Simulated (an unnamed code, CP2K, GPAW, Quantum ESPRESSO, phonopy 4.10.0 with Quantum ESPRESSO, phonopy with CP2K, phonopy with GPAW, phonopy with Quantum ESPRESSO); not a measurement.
**SiC (Moissanite): zone-centre modes from displaced atoms**

Wanted: relaxed cell and Γ modes of SiC (Moissanite), from more than one program.

Method: DFT PBE, scalar-relativistic, plane waves, SSSP efficiency pseudopotentials (first level), in Quantum ESPRESSO 7.5.

## 1. Starting point

Symmetry: P6_3mc, No. 186, hexagonal system. The conventional cell has a = 3.076 Å, b = 3.076 Å, c = 5.048 Å, α = 90.00°, β = 90.00°, γ = 120.00°. Nearest to Si lie 4 C at 1.87 to 1.94 Å. Nearest to C lie 4 Si at 1.87 to 1.94 Å. Farther neighbours are not listed.

Structure file:

```cif
data_structure
_symmetry_space_group_name_H-M 'P 1'
_symmetry_Int_Tables_number 1
_cell_length_a 3.0760
_cell_length_b 3.0760
_cell_length_c 5.0480
_cell_angle_alpha 90.000
_cell_angle_beta 90.000
_cell_angle_gamma 120.000
_cell_volume 41.36
loop_
_atom_site_label
_atom_site_type_symbol
_atom_site_fract_x
_atom_site_fract_y
_atom_site_fract_z
_atom_site_occupancy
Si1 Si 0.33333 0.66667 0.00000 1
Si2 Si 0.66667 0.33333 0.50000 1
C3 C 0.33333 0.66667 0.38500 1
C4 C 0.66667 0.33333 0.88500 1
```

## 2. A first look

A cheap run with smearing and empty bands tells whether the crystal has a gap, which sets the smearing width and the k meshes later on.

This step: DFT PBE, scalar-relativistic, plane waves, PAW (unnamed code).

Input file input.yaml:

```yaml
crystal:
  lattice:
    - [3.076, 0.0, 0.0]
    - [-1.538, 2.66389414, 0.0]
    - [0.0, 0.0, 5.048]
  atoms:
    - { symbol: Si, position: [0.33333333, 0.66666667, 0.0] }
    - { symbol: Si, position: [0.66666667, 0.33333333, 0.5] }
    - { symbol: C, position: [0.33333333, 0.66666667, 0.385] }
    - { symbol: C, position: [0.66666667, 0.33333333, 0.885] }
kpoints:
  mp_grid: { grid: [6, 6, 4] }
hamiltonian:
  xc: pbe
scf:
  occupations: { method: gaussian, width: 0.1 }
output:
  forces: true
  stress: true
  eigenvalues: true
```

The run is started by

```sh
> dft run input.yaml --threads 2 --pin off --max-ram 5120MiB --backend cpu --events-out ev --progress --plain --runs-dir out
```

Numbers of over 12 decimals in the logs are rounded to 6 here.

Log:

```text
Engine: dft, x86_64-unknown-linux-gnu
Pseudopotentials: kind: paw
Pseudopotential: Si, paw, valence charge 4, recommended cutoff 420 eV (normal), Si.paw
Pseudopotential: C, paw, valence charge 4, recommended cutoff 420 eV (normal), C.paw
Functional definition: PBE
  parameter kappa = 0.804
  parameter beta = 0.066725
  exchange = pbe_x(kappa = kappa, mu = beta*pi^2/3)
  correlation = pbe_c(beta = beta)
Crystal: 4 atoms, lattice volume = 41.364 Å³
Basis set: ecut = 420 eV, 785 PW (Γ), exchange–correlation on 48×48×72 points (8 copies of the dense FFT grid, shifted against one another)
Bands: 12, of which v1, the nominal top of the filled ones, is band 8 counted from 1 (7 counted from 0)
Symmetry: 12 space group operations
Space group: P63mc (ITA 186), of the structure as read, at distance tolerance 3.5e-5 Å
k-points: 21 of 144 (time reversal used)
Non-local potential: Si, projectors of the file, l = 0: 2, l = 1: 2, l = 2: 2
[...]
E_smearing   = -0.000000  (= −TS)
  E_closure    = -0.000000  (closes the sum)
  Σ components = -1774.256394   (vs F -1774.256394, Δ=0.00e0)
--- Forces (eV/Å), atoms counted from 1 ---
  atom   1  Si    -0.00000000     0.00000000     0.74517273
  atom   2  Si    -0.00000000    -0.00000000     0.74517273
  atom   3  C     -0.00000000     0.00000000    -0.74517533
  atom   4  C     -0.00000000    -0.00000000    -0.74517533
  max |Σ_I F_I| component: 5.20e-6 eV/Å
--- Stress (GPa, compression-positive) ---
        5.365605      -0.000000      -0.000000
       -0.000000       5.365605       0.000000
       -0.000000       0.000000       0.357458
  P = ⅓ Tr σ = 3.6962 GPa (36.962 kbar)
--- Band table (eV; the first three rows and the last of 21) ---
  k-point 0: bands = [... 4 lower, 8.2299, 9.5103, 9.5103, 9.7869, 14.4027, 15.7968, 16.2906, 16.2906]
  k-point 1: bands = [... 4 lower, 8.3940, 8.3940, 9.2959, 9.2959, 14.6833, 16.4092, 16.4092, 16.6288]
  k-point 2: bands = [... 4 lower, 8.8198, 8.8198, 8.8198, 8.8198, 15.4892, 15.4892, 16.9541, 16.9541]
  k-point 20: bands = [... 4 lower, 3.9300, 3.9300, 8.0361, 8.0361, 14.5988, 14.5988, 15.7525, 15.7525]
[key lines of the parts left out:]
SCF converged after 6 iterations
Free energy (F): -1774.256394 eV
Fermi energy:    10.946570 eV
```

Run time: 0.43 s. Hardware: 2 threads of AMD EPYC 9R14 (Zen 4), shared host; peak memory 0.31 GiB.

Numbers from this step:

* pressure: 3.696 GPa
* gap on the k-mesh: 2.322 eV
* volume per atom: 10.34 Å³

A gap of 2.3 eV opens on this mesh, so the crystal is taken as an insulator; the start stands at 3.7 GPa.

## 3. Relaxing the cell, Quantum ESPRESSO PBE

A level has its own equilibrium cell, which is sought here; levels that aren't relaxed below take the first one's cell. Plane waves with SSSP efficiency potentials: the basis doesn't move with the atoms and converges with the cutoff.

This step: DFT PBE, scalar-relativistic, plane waves, SSSP efficiency pseudopotentials (Quantum ESPRESSO 7.5).

Input file relax.py:

```python
import os
import numpy as np
from ase.io import read, write
from ase.calculators.espresso import Espresso, EspressoProfile
from ase.constraints import FixSymmetry
from ase.optimize import BFGS
from ase.filters import FrechetCellFilter

def calculator(label):
    return Espresso(profile=EspressoProfile(command='mpirun -n 2 pw.x -nk 2', pseudo_dir=os.path.abspath('pseudo')), directory=label,
                    pseudopotentials={'Si': 'Si.upf', 'C': 'C.upf'}, kpts=(9, 9, 6),
                    input_data=dict(ecutwfc=81.0, ecutrho=648.0, occupations='smearing', smearing='gaussian', degauss=0.002, conv_thr=1e-10,
                                    mixing_beta=0.7, electron_maxstep=200, tprnfor=True, tstress=True))

atoms = read('POSCAR')
atoms.set_constraint(FixSymmetry(atoms, symprec=1e-3))
atoms.calc = calculator('relax')
opt = BFGS(FrechetCellFilter(atoms), trajectory='relax.traj')
if not opt.run(fmax=0.002, steps=80):
    raise RuntimeError('relaxation not converged')
print('cell', atoms.cell.cellpar().round(4), 'volume per atom', round(atoms.get_volume() / len(atoms), 4))
```

Input file POSCAR:

```
Si C 
 1.0000000000000000
     3.0760000000000001    0.0000000000000000    0.0000000000000000
    -1.5380000000000000    2.6638941400000000    0.0000000000000000
     0.0000000000000000    0.0000000000000000    5.0480000000000000
 Si  C  
   2   2
Direct
  0.3333333299999999  0.6666666700000000  0.0000000000000000
  0.6666666700000000  0.3333333300000000  0.5000000000000000
  0.3333333299999999  0.6666666700000000  0.3850000000000000
  0.6666666700000000  0.3333333300000000  0.8850000000000000
```

The run is started by

```sh
> python relax.py
```

Log:

```text
[banners, grids, parts of the stress and lines that vanish by symmetry left out]
[clock times left out]
Step          Energy          fmax
BFGS:    0     -813.389861        0.756906
BFGS:    1     -813.418497        0.412621
BFGS:    2     -813.431509        0.192902
BFGS:    3     -813.432369        0.158133
[...]
BFGS:    8     -813.434279        0.003312
BFGS:    9     -813.434281        0.001957
cell [  3.0932   3.0932   5.0764  90.      90.     120.    ] volume per atom 10.5156
```

Step by step:

| step | energy less that of the first step (eV) | largest force (eV/Å) | volume (Å³) |
| --- | --- | --- | --- |
| 1 | 0.0000 | 0.7569 | 41.36 |
| 2 | -0.0286 | 0.4126 | 41.48 |
| 3 | -0.0416 | 0.0704 | 41.69 |
| 4 | -0.0425 | 0.0333 | 41.74 |
| 5 | -0.0443 | 0.0231 | 42.01 |
| 6 | -0.0444 | 0.0090 | 42.06 |
| 7 | -0.0444 | 0.0016 | 42.07 |
| 8 | -0.0444 | 0.0011 | 42.07 |
| 9 | -0.0444 | 0.0033 | 42.07 |
| 10 | -0.0444 | 0.0019 | 42.06 |

| conventional cell, symmetrised | before | after | change |
| --- | --- | --- | --- |
| a (Å) | 3.076 | 3.093 | +0.6 % |
| b (Å) | 3.076 | 3.093 | +0.6 % |
| c (Å) | 5.048 | 5.076 | +0.6 % |
| volume (Å³/atom) | 10.34 | 10.52 | +1.7 % |

The atoms that moved most (Å, as changes of fractional coordinates times the final cell):

| atom | dx | dy | dz | length |
| --- | --- | --- | --- | --- |
| C4 | 0.000 | 0.000 | -0.023 | 0.023 |
| Si1 | 0.000 | 0.000 | 0.023 | 0.023 |
| Si2 | 0.000 | 0.000 | 0.023 | 0.023 |
| C3 | 0.000 | 0.000 | -0.023 | 0.023 |

Final coordinates:

```cif
data_structure
_symmetry_space_group_name_H-M 'P 1'
_symmetry_Int_Tables_number 1
_cell_length_a 3.0932
_cell_length_b 3.0932
_cell_length_c 5.0764
_cell_angle_alpha 90.000
_cell_angle_beta 90.000
_cell_angle_gamma 120.000
_cell_volume 42.06
loop_
_atom_site_label
_atom_site_type_symbol
_atom_site_fract_x
_atom_site_fract_y
_atom_site_fract_z
_atom_site_occupancy
Si1 Si 0.33333 0.66667 0.00460 1
Si2 Si 0.66667 0.33333 0.50460 1
C3 C 0.33333 0.66667 0.38040 1
C4 C 0.66667 0.33333 0.88040 1
```

Numbers from this step:

* volume per atom: 10.52 Å³

The cutoff is raised for this step, since the stress converges more slowly than the forces and a low one would shrink the cell.

## 4. Displaced cells, Quantum ESPRESSO PBE (own cell)

At the zone centre all cells move alike, so single atoms of the unit cell are moved, by 0.01 Å along the few directions that symmetry leaves unlike.

Input file forces.py:

```python
import os
import numpy as np
from ase.io import read, write
from ase.calculators.espresso import Espresso, EspressoProfile
from glob import glob

def calculator(label):
    return Espresso(profile=EspressoProfile(command='mpirun -n 2 pw.x -nk 2', pseudo_dir=os.path.abspath('pseudo')), directory=label,
                    pseudopotentials={'Si': 'Si.upf', 'C': 'C.upf'}, kpts=(9, 9, 6),
                    input_data=dict(ecutwfc=60.0, ecutrho=480.0, occupations='smearing', smearing='gaussian', degauss=0.002, conv_thr=1e-10,
                                    mixing_beta=0.7, electron_maxstep=200, tprnfor=True, tstress=False))

forces = []
for name in sorted(glob('POSCAR-*')):
    atoms = read(name, format='vasp')
    atoms.calc = calculator(name.replace('POSCAR', 'disp'))
    forces.append(atoms.get_forces())
    print(name, 'energy', round(atoms.get_potential_energy(), 6), 'eV  largest force', round(float(abs(forces[-1]).max()), 5), 'eV/A', flush=True)
np.save('forces.npy', np.array(forces))
```

Input file POSCAR:

```
Si C 
 1.0000000000000000
     3.0931736985462868    0.0000000000000000    0.0000000000000000
    -1.5465868742731435    2.6787669868251966    0.0000000000000000
     0.0000000000000000    0.0000000000000000    5.0763765999999997
 Si  C  
   2   2
Direct
  0.3333333333333333  0.6666666666666666  0.0045964000000000
  0.6666666666666666  0.3333333333333333  0.5045963999999999
  0.3333333333333333  0.6666666666666666  0.3804036000000001
  0.6666666666666666  0.3333333333333333  0.8804036000000001
```

Input file displace.py:

```python
import phonopy
from phonopy.interface.calculator import read_crystal_structure, write_supercells_with_displacements

cell, info = read_crystal_structure('POSCAR', interface_mode='vasp')
ph = phonopy.Phonopy(cell, supercell_matrix=[1, 1, 1], primitive_matrix='P')
ph.generate_displacements(distance=0.01)
write_supercells_with_displacements('vasp', ph.supercell, ph.supercells_with_displacements)
ph.save('phonopy_disp.yaml')
print(len(ph.supercells_with_displacements), 'displaced supercells of', len(ph.supercell), 'atoms')
```

The run is started by

```sh
> python displace.py
> python forces.py
```

Log:

```text
POSCAR-001 energy -813.426528 eV  largest force 0.22951 eV/A
POSCAR-002 energy -813.426569 eV  largest force 0.22098 eV/A
POSCAR-003 energy -813.426684 eV  largest force 0.19559 eV/A
POSCAR-004 energy -813.42665 eV  largest force 0.20338 eV/A
```

The largest force components lie between 0.20 and 0.23 eV/Å. The forces are taken at 60 Ry, well under the cutoff of the relaxation, so they carry a larger basis error.

## 5. Force constants by phonopy, Quantum ESPRESSO PBE (own cell)

Forces over shifts give the constants, symmetry fills in the rest, and the drift of the forces is removed so that the acoustic modes vanish at Γ.

Input file phonons.py:

```python
import numpy as np
import phonopy

ph = phonopy.load('phonopy_disp.yaml', produce_fc=False, is_nac=False)
f = np.load('forces.npy')
ph.forces = f - f.mean(axis=1, keepdims=True)
ph.produce_force_constants()
ph.symmetrize_force_constants()
ph.run_qpoints([[0, 0, 0]])
print('THz', np.round(ph.qpoints.frequencies[0], 3))
ph.set_irreps([0, 0, 0], degeneracy_tolerance=0.05)
ph.show_irreps()
```

The run is started by

```sh
> python phonons.py
```

Log:

```text
THz [-0.    -0.     0.     7.697  7.697 17.527 22.287 22.287 22.495 23.351
 23.351 24.424]

-------------------------------
  Irreducible representations
-------------------------------
q-point: [0. 0. 0.]
Point group: 6mm
Point group at q-point: 6mm

Original rotation matrices:

     1         2         3         4         5         6
 --------  --------  --------  --------  --------  --------
  1  0  0   1 -1  0   0 -1  0  -1  0  0  -1  1  0   0  1  0
  0  1  0   1  0  0   1 -1  0   0 -1  0  -1  0  0  -1  1  0
  0  0  1   0  0  1   0  0  1   0  0  1   0  0  1   0  0  1

     7         8         9        10        11        12
 --------  --------  --------  --------  --------  --------
  0  1  0   1  0  0   1 -1  0   0 -1  0  -1  0  0  -1  1  0
  1  0  0   1 -1  0   0 -1  0  -1  0  0  -1  1  0   0  1  0
  0  0  1   0  0  1   0  0  1   0  0  1   0  0  1   0  0  1

Transformation matrix:

 1.000  0.000  0.000
 0.000  1.000  0.000
 0.000  0.000  1.000

Rotation matrices after transformation matrix:

     E        C6        C3        C2        C3        C6
 --------  --------  --------  --------  --------  --------
  1  0  0   1 -1  0   0 -1  0  -1  0  0  -1  1  0   0  1  0
  0  1  0   1  0  0   1 -1  0   0 -1  0  -1  0  0  -1  1  0
  0  0  1   0  0  1   0  0  1   0  0  1   0  0  1   0  0  1

    sgd       sgv       sgd       sgv       sgd       sgv
 --------  --------  --------  --------  --------  --------
  0  1  0   1  0  0   1 -1  0   0 -1  0  -1  0  0  -1  1  0
  1  0  0   1 -1  0   0 -1  0  -1  0  0  -1  1  0   0  1  0
  0  0  1   0  0  1   0  0  1   0  0  1   0  0  1   0  0  1

Character table:

  1 (  -0.000): Not found. Try adjusting tolerance value in IRREPS.
    ( 3,   0.0) ( 2,   0.0) ( 0,   0.0) ( 1, 180.0) ( 0,   0.0) ( 2,   0.0)
    ( 1,   0.0) ( 1,   0.0) ( 1,   0.0) ( 1,   0.0) ( 1,   0.0) ( 1,   0.0)

  4 (   7.697): E2
    ( 2,   0.0) ( 1, 180.0) ( 1, 180.0) ( 2,   0.0) ( 1, 180.0) ( 1, 180.0)
    ( 0,   0.0) ( 0,   0.0) ( 0,   0.0) ( 0,   0.0) ( 0,   0.0) ( 0,   0.0)

  6 (  17.527): B1
    ( 1,   0.0) ( 1, 180.0) ( 1,   0.0) ( 1, 180.0) ( 1,   0.0) ( 1, 180.0)
    ( 1, 180.0) ( 1,   0.0) ( 1, 180.0) ( 1,   0.0) ( 1, 180.0) ( 1,   0.0)

  7 (  22.287): E2
    ( 2,   0.0) ( 1, 180.0) ( 1, 180.0) ( 2,   0.0) ( 1, 180.0) ( 1, 180.0)
    ( 0,   0.0) ( 0,   0.0) ( 0,   0.0) ( 0,   0.0) ( 0,   0.0) ( 0,   0.0)

  9 (  22.495): A1
    ( 1,   0.0) ( 1,   0.0) ( 1,   0.0) ( 1,   0.0) ( 1,   0.0) ( 1,   0.0)
    ( 1,   0.0) ( 1,   0.0) ( 1,   0.0) ( 1,   0.0) ( 1,   0.0) ( 1,   0.0)

 10 (  23.351): E1
    ( 2,   0.0) ( 1,   0.0) ( 1, 180.0) ( 2, 180.0) ( 1, 180.0) ( 1,   0.0)
    ( 0,   0.0) ( 0,   0.0) ( 0,   0.0) ( 0,   0.0) ( 0,   0.0) ( 0,   0.0)

 12 (  24.424): B1
    ( 1,   0.0) ( 1, 180.0) ( 1,   0.0) ( 1, 180.0) ( 1,   0.0) ( 1, 180.0)
    ( 1, 180.0) ( 1,   0.0) ( 1, 180.0) ( 1,   0.0) ( 1, 180.0) ( 1,   0.0)
```

Numbers from this step:

```
highest optical zone-centre mode (no LO-TO term) : 814.7 cm⁻¹
lowest optical zone-centre mode                  : 256.8 cm⁻¹
```

No LO-TO term; unit eigenvectors of the mass-weighted matrix. Modes at Γ, with each element's share of the kinetic energy:

| mode | frequency (cm⁻¹) | Si % | C % |
| --- | --- | --- | --- |
| 1 | 0.0 | 70 | 30 |
| 2 | 0.0 | 70 | 30 |
| 3 | 0.0 | 70 | 30 |
| 4 | 256.8 | 74 | 26 |
| 5 | 256.8 | 74 | 26 |
| 6 | 584.7 | 100 | 0 |
| 7 | 743.4 | 26 | 74 |
| 8 | 743.4 | 26 | 74 |
| 9 | 750.4 | 30 | 70 |
| 10 | 778.9 | 30 | 70 |
| 11 | 778.9 | 30 | 70 |
| 12 | 814.7 | 0 | 100 |

Displacements in mode 5 (256.8 cm⁻¹), the largest set to 1:
```
Si1  0.27  1.00  0.00
Si2 -0.27 -1.00  0.00
C3  -0.24 -0.91  0.00
C4   0.24  0.91  0.00
```

Displacements in mode 11 (778.9 cm⁻¹), the largest set to 1:
```
Si1 -0.11 -0.43  0.00
Si2 -0.11 -0.43  0.00
C3   0.27  1.00  0.00
C4   0.27  1.00  0.00
```

The lowest optical mode at Γ lies at 257 cm⁻¹.

## 6. Relaxing the cell, GPAW PBE

A level has its own equilibrium cell, which is sought here; levels that aren't relaxed below take the first one's cell. Plane waves don't move with the atoms and converge with the cutoff; the PAW setups add fixed atomic parts.

This step: DFT PBE, scalar-relativistic, plane waves, GPAW PAW setups (GPAW 26.7.0).

Input file relax.py:

```python
import os
import numpy as np
from ase.io import read, write
from gpaw import GPAW, PW, FermiDirac
from ase.constraints import FixSymmetry
from ase.optimize import BFGS
from ase.filters import FrechetCellFilter

def calculator(label):
    return GPAW(mode=PW(850), xc='PBE', kpts={'size': (9, 9, 6), 'gamma': True}, occupations=FermiDirac(0.01),
                convergence={'forces': 1e-4, 'density': 1e-7}, maxiter=200, txt=label + '.txt')

atoms = read('POSCAR')
atoms.set_constraint(FixSymmetry(atoms, symprec=1e-3))
atoms.calc = calculator('relax')
opt = BFGS(FrechetCellFilter(atoms), trajectory='relax.traj')
if not opt.run(fmax=0.002, steps=80):
    raise RuntimeError('relaxation not converged')
print('cell', atoms.cell.cellpar().round(4), 'volume per atom', round(atoms.get_volume() / len(atoms), 4))
```

POSCAR is that of step 4.

The run is started by

```sh
> mpirun -n 2 gpaw python relax.py
```

Log:

```text
[clock times left out]
Step          Energy          fmax
BFGS:    0      -29.965331        0.062302
BFGS:    1      -29.965509        0.053330
BFGS:    2      -29.966113        0.002820
BFGS:    3      -29.966114        0.001473
cell [  3.0975   3.0975   5.0839  90.      90.     120.    ] volume per atom 10.5609
cell [  3.0975   3.0975   5.0839  90.      90.     120.    ] volume per atom 10.5609
```

The steps of the relaxation:

| step | energy less that of the first step (eV) | largest force (eV/Å) | volume (Å³) |
| --- | --- | --- | --- |
| 1 | 0.0000 | 0.0025 | 42.06 |
| 2 | -0.0002 | 0.0012 | 42.09 |
| 3 | -0.0008 | 0.0028 | 42.24 |
| 4 | -0.0008 | 0.0013 | 42.24 |

| conventional cell, symmetrised | before | after | change |
| --- | --- | --- | --- |
| a (Å) | 3.093 | 3.098 | +0.1 % |
| b (Å) | 3.093 | 3.098 | +0.1 % |
| c (Å) | 5.076 | 5.084 | +0.1 % |
| volume (Å³/atom) | 10.52 | 10.56 | +0.4 % |

The relaxed structure:

```xyz
4
Lattice="3.0975 0.0000 0.0000 -1.5488 2.6825 0.0000 0.0000 0.0000 5.0839" Properties=species:S:1:pos:R:3 pbc="T T T"
Si    0.0000    1.7884    0.0235
Si    1.5488    0.8942    2.5654
C     0.0000    1.7884    1.9338
C     1.5488    0.8942    4.4758
```

Worked out from the results:

```
volume per atom : 10.56 Å³
```

Its volume is 0.4 % above that of the first level. The cutoff is raised for this step, since the stress converges more slowly than the forces and a low one would shrink the cell.

## 7. Displaced cells, GPAW PBE (own cell)

Input file forces.py:

```python
import os
import numpy as np
from ase.io import read, write
from gpaw import GPAW, PW, FermiDirac
from glob import glob
from ase.parallel import parprint, world

def calculator(label):
    return GPAW(mode=PW(500), xc='PBE', kpts={'size': (9, 9, 6), 'gamma': True}, occupations=FermiDirac(0.01),
                convergence={'forces': 1e-4, 'density': 1e-7}, maxiter=200, txt=label + '.txt')

forces = []
for name in sorted(glob('POSCAR-*')):
    atoms = read(name, format='vasp')
    atoms.calc = calculator(name.replace('POSCAR', 'disp'))
    forces.append(atoms.get_forces())
    parprint(name, 'energy', round(atoms.get_potential_energy(), 6), 'eV  largest force', round(float(abs(forces[-1]).max()), 5), 'eV/A', flush=True)
if world.rank == 0:
    np.save('forces.npy', np.array(forces))
```

Input file POSCAR:

```
Si C 
 1.0000000000000000
     3.0975233692752977    0.0000000000000000    0.0000000000000000
    -1.5487616846376488    2.6825339266083739    0.0000000000000000
     0.0000000000000000    0.0000000000000000    5.0839325999999998
 Si  C  
   2   2
Direct
  0.3333333333333333  0.6666666666666666  0.0046178000000001
  0.6666666666666666  0.3333333333333333  0.5046178000000001
  0.3333333333333333  0.6666666666666666  0.3803833000000000
  0.6666666666666666  0.3333333333333333  0.8803833000000001
```

displace.py is that of step 4.

The run is started by

```sh
> python displace.py
> mpirun -n 2 gpaw python forces.py
```

Log:

```text
POSCAR-001 energy -29.932136 eV  largest force 0.22915 eV/A
POSCAR-002 energy -29.93216 eV  largest force 0.22229 eV/A
POSCAR-003 energy -29.932275 eV  largest force 0.19684 eV/A
POSCAR-004 energy -29.932262 eV  largest force 0.20216 eV/A
```

Worked out from the results:

* net force left over, by displaced cell: 7.00e-5, 7.00e-5, 2.40e-4, 7.00e-5 eV/Å

The largest force components lie between 0.20 and 0.23 eV/Å. The forces are taken at 500 eV, well under the cutoff of the relaxation, so they carry a larger basis error.

(Part 1 of 2 ends here.)

[Host names and launcher messages were left out of these logs when they were recorded.]

[Logs are printed without paths, hosts, clocks, repeated set-up lines and the standing remarks that a program may print on its own settings, such as how far it seeks lower states.]

[Hosts, paths, dates, database ids (printed as entryN), source tags and the programs' standing remarks are cut or masked in the printed files.]
